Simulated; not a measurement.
# Charge state +2 of Cd_i (4-fold void) in CdS (F-43m), part 2 of 2

One charge state (+2) of a self-interstitial in CdS (F-43m), run in a cell of 54 host atoms with 1 Cd put in.

Plane-wave PAW DFT, r2SCAN; relaxation and single points of a defect supercell at fixed charge in a uniform background.

So far: The structure; Relaxation, r2SCAN.

### 3. Single point

Level of this step: plane-wave PAW DFT, r2SCAN; single point of a charged defect supercell on the structure relaxed with r2SCAN; PAW set soft_1.

The relaxed structure is kept and the sampling changed to a 2×2×2 shifted mesh. This run also reports how far each state near the gap is spread.

The sampling is now a 2×2×2 shifted mesh.

qp2.point/input.yaml

```yaml
crystal:
  checkpoint: "../qp2.relax.run"
  host: checkpoint
total_charge: 2
basis:
  ecutwfc: 500
  xc_grid: 2
hamiltonian:
  xc: r2scan
  pseudopotentials: { kind: paw, paw: { folder: soft_1 } }
kpoints:
  mp_grid: { grid: [2, 2, 2], shift: [0.5, 0.5, 0.5] }
scf:
  occupations: { method: fermi_dirac, width: 0.01 }
  max_iter: 80
output:
  forces: true
  eigenvalues: true
  charged_corrections:
    epsilon: 6.49
    static_epsilon: 10.34
    defect_position: [0.083333, 0.75, 0.75]
  eigenstates: { localisation: true }
  populations: true
  band_densities: [{ bands: [v1, v1] }, { bands: [c1, c1] }]
  write_density: true
  write_potential: true
  volumetric_format: npy
checkpoint:
  read: "../qp2.relax.run"
  write: "../qp2.point.run"
  compress: false
  write_wavefunctions: false
  write_every: 100000
```

Started as:

```console
$ dft run input.yaml --threads 6 --pin off --max-ram 37683MiB --backend cuda --events-out ev --progress --plain --runs-dir out
```

Numbers of over 12 decimals in the logs are rounded to 6 here.

The program printed:

```text
[...]
crystal.checkpoint: the structure is that of <dir>, a `relax` run, at its step 6: its result, under r2scan at a charge of 2 e; 55 atoms read, 0 with a starting moment; crystal.structure_sha256 for this input is
[...]
GPU FFT provider: cuFFT
GPU libraries: cuBLAS 13.8.2, cuFFT 12.4.0, cuSOLVER 12.3.4
Crystal: 55 atoms, lattice volume = 1371.338 Å³
Basis set: ecut = 500 eV, 34717 PW (Γ), exchange–correlation on 192×192×192 points (8 copies of the dense FFT grid, shifted against one another)
Bands: 432, of which v1, the nominal top of the filled ones, is band 360 counted from 1 (359 counted from 0)
Symmetry: 1 space group operations
[...]
k-points: 4 of 8 (time reversal used)
[...]
Stability of the state it starts from, as read at its close in the unpolarized treatment: not read negative (Ritz values of 1 − χ₀K, real part plus size of imaginary part, from 0.97 to 1.2, by its mixing steps under no symmetry)
[...]
GPU buffer pool allocated for 884736 grid points (all kernels)
[...]
SCF iter   7: F=-256025.570409 eV  HF=-256025.570409 eV  |F-HF|=1.53e-8  |Δ(HF+E_count)|=   1.75e-8  Δρ=1.19e-6  dr2=2.07e-8  dr2_τ=1.00e-9  ethr=1.39e-11  ⟨swp⟩=15.8  Hψ=20908  notcnv=0
SCF 1 converged in 7 iterations: F = -256025.570409 eV  dr2 = 2.07e-8
[...]
SCF converged after 7 iterations
Free energy (F): -256025.570409 eV
[...]
Internal energy: -256025.570409 eV  (E = F + TS)
E sigma→0 (E₀):  -256025.570409 eV
Fermi energy:    7.431403 eV
[...]
--- Forces (eV/Å), atoms counted from 1 ---
  atom   1  Cd     0.02205601     0.02429807     0.02563995
  atom   2  S     -0.02669574    -0.02497892    -0.02264614
  [... 2 atoms left out ...]
  atom   5  Cd     0.02558089     0.02031051     0.02302472
  [... 4 atoms left out ...]
  atom  10  S     -0.05534207    -0.01335894    -0.01426840
  [... 1 atom left out ...]
  atom  12  S     -0.03745368     0.00410247    -0.03740691
  atom  13  Cd     0.02787289     0.02367600     0.01893117
  [... 2 atoms left out ...]
  atom  16  S     -0.03804581    -0.03598993     0.00494839
  [... 18 atoms left out ...]
  atom  35  Cd     0.01960356     0.02485720     0.03010892
  [... 12 atoms left out ...]
  atom  48  S     -0.01414341    -0.01075911    -0.05357404
  [... 3 atoms left out ...]
  atom  52  S     -0.01626044    -0.05480267    -0.01436073
  [... 1 atom left out ...]
  atom  54  S      0.00603453    -0.03455955    -0.03814936
  atom  55  Cd     0.00551504     0.00942740     0.00519711
  max |Σ_I F_I| component: 5.37e-4 eV/Å
--- Charged-cell corrections in eV (Makov–Payne, q = +2.000 e, ε = 6.490 of the electrons, 10.340 with the ions) ---
[...]
E_corr1          = +1.153618  (monopole, q²α_M/2εL)
  F Makov-Payne    = n/a  (the rows are of the electrons' constant alone; dft place-levels tells what screens the charge)
[...]
--- Band table (eV) ---
[...]
[... further k-points left out ...]
--- Löwdin populations: 55 sites ---
  site symbol       q [e]
     0     Cd     18.6997
     1      S      7.0863
  [... 2 atoms left out ...]
     4     Cd     18.7242
  [... 4 atoms left out ...]
     9      S      7.0915
  [... 1 atom left out ...]
    11      S      7.0919
    12     Cd     18.7240
  [... 2 atoms left out ...]
    15      S      7.0921
  [... 18 atoms left out ...]
    34     Cd     18.7238
  [... 12 atoms left out ...]
    47      S      7.0916
  [... 3 atoms left out ...]
    51      S      7.0918
  [... 1 atom left out ...]
    53      S      7.0922
    54     Cd     18.7441
  spilling = 0.006991 (of n_electrons = 720.000000)
--- Band densities, each state counted as filled ---
  window                                       electrons  max residual (eV)  cut levels
  bands: [v1, v1]                               2.000000             3.5e-9           1
  bands: [c1, c1]                               2.000000             2.8e-4           0
```

Elapsed: 16 s, on 1 × NVIDIA H100 80GB HBM3 with 6 threads of AMD EPYC 7R13 (Zen 3), shared host; peak memory 3 GiB; 47 s of CPU time.

Under r2SCAN at a 2×2×2 shifted mesh the largest force component on this structure is 0.06 eV/Å.

From eigenstates.tsv, first k-point; energies on the run's zero. The participation number counts the atoms that a state is spread over, of 55; bands count from 0.

| spin | band | energy (eV) | occupation | participation | largest share on | share |
| --- | --- | --- | --- | --- | --- | --- |
| both | 354 | 6.081 | 2.00 | 29.6 | S28 | 0.05 |
| both | 355 | 6.109 | 2.00 | 25.0 | S20 | 0.11 |
| both | 356 | 6.209 | 2.00 | 33.3 | S38 | 0.06 |
| both | 357 | 6.209 | 2.00 | 33.4 | S26 | 0.06 |
| both | 358 | 6.548 | 2.00 | 31.1 | S20 | 0.07 |
| both | 359 | 6.548 | 2.00 | 31.1 | S20 | 0.07 |
| both | 360 | 8.308 | 0.00 | 34.6 | Cd55 | 0.11 |
| both | 361 | 9.317 | 0.00 | 15.5 | Cd55 | 0.22 |
| both | 362 | 9.686 | 0.00 | 36.3 | Cd5 | 0.06 |
| both | 363 | 9.935 | 0.00 | 34.9 | Cd17 | 0.09 |
| both | 364 | 10.014 | 0.00 | 32.5 | Cd13 | 0.06 |

Under r2SCAN at the first k-point of a 2×2×2 shifted mesh, the highest filled state is spread over 31 of 55 atoms, and the lowest empty one, 1.76 eV above it, is spread over 35 of 55 atoms.

Löwdin populations of the atoms near the centre, and their excess over far atoms of the same element, which can also hold differences between inequivalent host sites (the log counts sites from 0):

| atom | distance from the centre (Å) | electrons | excess |
| --- | --- | --- | --- |
| Cd55 | 0.01 | 18.744 | 0.051 |
| S48 | 2.83 | 7.092 | 0.009 |
| S52 | 2.84 | 7.092 | 0.009 |
| S10 | 2.84 | 7.092 | 0.009 |
| S54 | 2.84 | 7.092 | 0.010 |
| S12 | 2.84 | 7.092 | 0.009 |
| S16 | 2.84 | 7.092 | 0.009 |
| Cd35 | 2.87 | 18.724 | 0.030 |

Smooth density of the highest filled band in the ac plane at fractional y = 0.750, through the centre, with atoms of Cd within 0.45 Å of it.

Ten even steps from '0' (0.00 × 1e-3 Å⁻³) to '9' (1.63 × 1e-3 Å⁻³), each cell a mean:
```
00000000114510000000126410000000000
11000000001221001210012221000000001
00001111000121002443101221001111000
00000122100000001355310000000121100
01320011100000000123310000000011100
04994000000000000011110000000000000
01475100000000000012211000000000000
00011000110000000012344100000000000
00000000011000000001238511000000000
00000100000000000000124432000000000
00001121000000000110002342100000000
00000112100000000111100000000110000
00000000000000000001100000000000000
00000000000000000000000000000000000
00000001211000000011111000000012210
10000001322100000013323110000014522
51000000124610000001339611000002449
42111221001211001210123321000000123
22112443100111012443102332001110001
01001355310000002455310010000111000
00000122210000000133210000000001000
00000000000000000000000000000000000
00000001110000000001100000000000000
00000001221100000001112100000000000
```
Columns run along a (12.5 Å), rows up along c (12.5 Å). Atoms in or near the plane, at fractional coordinates: Cd at (0.08, 0.75).

Smooth density of the lowest empty band in the ac plane at fractional y = 0.750, through the centre, with atoms of Cd within 0.45 Å of it.

Ten steps, logarithmic in the rise over the least value, from '0' (0.00 × 1e-2 Å⁻³) to '9' (8.40 × 1e-2 Å⁻³), each cell a mean:
```
11100001221000000000000121100001111
33210000112111000000001121100001233
66542000001221100000001121100001346
88876310000111100000000111100001357
76677642000011110000000111110001357
76996875210011111100000111111001257
77796787421111111111001111111111236
67777887531111111111100111111111113
24667776531011111111100011111111101
12234444321111110000000011000011111
11111000001111110000000010000000111
11100000000011110000000000000000011
11110000000011111000000000000000001
11111110000111111100000000000000001
11111111111111111111000000000000011
11111111211111111111000000000001100
01100001110011100000000000000000100
00000000000000000000000000000000000
11000000000000000000000010000000001
11100000000000000000000011100000001
11110000000000000000000011111000001
11111110000000000000000111111111111
11111111100000000000001111111111111
11111112210000000000000111111111111
```
Columns run along a (12.5 Å), rows up along c (12.5 Å). Atoms in or near the plane, at fractional coordinates: Cd at (0.08, 0.75).

Valence density in the ac plane at fractional y = 0.750, through the centre, with atoms of Cd within 0.45 Å of it. It is the smooth field of the valence electrons, not physical close to the nuclei.

Ten steps, logarithmic in the rise over the least value, from '0' (0 e/Å³) to '9' (18 e/Å³), each cell a mean:
```
21000000134431000000234421000000122
11000000012331100000123321000000011
11000000000111000000001111000000001
23210000000000000000000000000000001
47763100000000000000000000000000001
48998410000000000000000000000000001
25898621111000000001121100000000111
11356421112210000001244210000001221
11111111112321000000245421000001232
21000000011222100000123321000000122
11000000000111100000001111000000011
00000000000000000000000000000000000
00000000000000000000000000000000000
00000000000000000000000000000000000
00000000111100000001111000000001111
21000001133210000001233210000001233
42100000134431000001245421000001245
32100000012332100000123321000000123
11100000000111000000001111000000001
00000000000000000000000000000000000
00000000000000000000000000000000000
00000000000000000000000000000000000
00000000111100000001111000000001221
10000001233210000001233210000001232
```
Columns run along a (12.5 Å), rows up along c (12.5 Å). Atoms in or near the plane, at fractional coordinates: Cd at (0.08, 0.75).

From the caveats of place-levels on the r2SCAN run of this state at a 2×2×2 shifted mesh, each cut to its opening words:

- charge +2: it parts from the run at its places by a charge that spreads by about 2.6 Å along one vector (1.8 Å or more is wide), by its potential at epsilon 6.49, taken [...]
- charge +2: its alignment with the host at atomic sites is doubtful: the mean over the far sites moves by -0.0653 eV from their farther parts to their nearer, more than [...]

### 4. What came out

| Item | Value |
| --- | --- |
| charge | +2 |
| total moment | none, the run has no spin polarisation |
| energy gained in the first finished relaxation of this state as set up | 2.21 eV, from the start as set up |
| largest displacement from the places given at the start | 0.35 Å |
| neighbours of Cd55 | S 2.82, S 2.83, S 2.83, S 2.84, S 2.85, S 2.86, Cd 2.87, Cd 2.88, Cd 2.88, Cd 2.88 Å |
| highest filled state at the first k-point | spread over 31 of 55 atoms |
| lowest empty state at the first k-point | 1.76 eV above it, spread over 35 of 55 atoms |

**Reading.** At charge +2 the cell relaxes by 2.21 eV from its start (a figure that depends in part on that start) in its first finished relaxation; after the last one (r2SCAN) atoms stand up to 0.35 Å from the places given at the start; at the first k-point the highest filled state is spread over 31 of 55 atoms and the lowest empty one lies 1.76 eV above it. place-levels (r2SCAN) holds charge +2 at 0 μB, and puts (+2/+1) at 1.52 eV above the valence top, with a gap of 1.54 eV. The energy fell by 2.208 eV from the randomly displaced start; against the sites as typed, Cd17 ends farthest off, by 0.35 Å, once the mean shift is taken out. Against a neutral run at the same places, place-levels reads the difference in charge as wide (2.57 Å where it is widest against the cell, wide from 1.76 Å); the carrier so read can be that of either run. Keep in mind: r2SCAN makes the gap too small and tends to spread out bound carriers; spin–orbit coupling, which can matter with heavy atoms, is left out.

[Logs are printed without paths, hosts, clocks, repeated set-up lines and the standing remarks that a program may print on its own settings, such as how far it seeks lower states.]

[Hosts, paths, dates, database ids (printed as entryN), source tags and the programs' standing remarks are cut or masked in the printed files.]

[A defect's name tells the site on which it was built; relaxed atoms can leave that site.]

[For some hosts the program warned that the k-mesh of the response run may be too coarse for force constants and the static dielectric constant; such warnings are not shown here.]
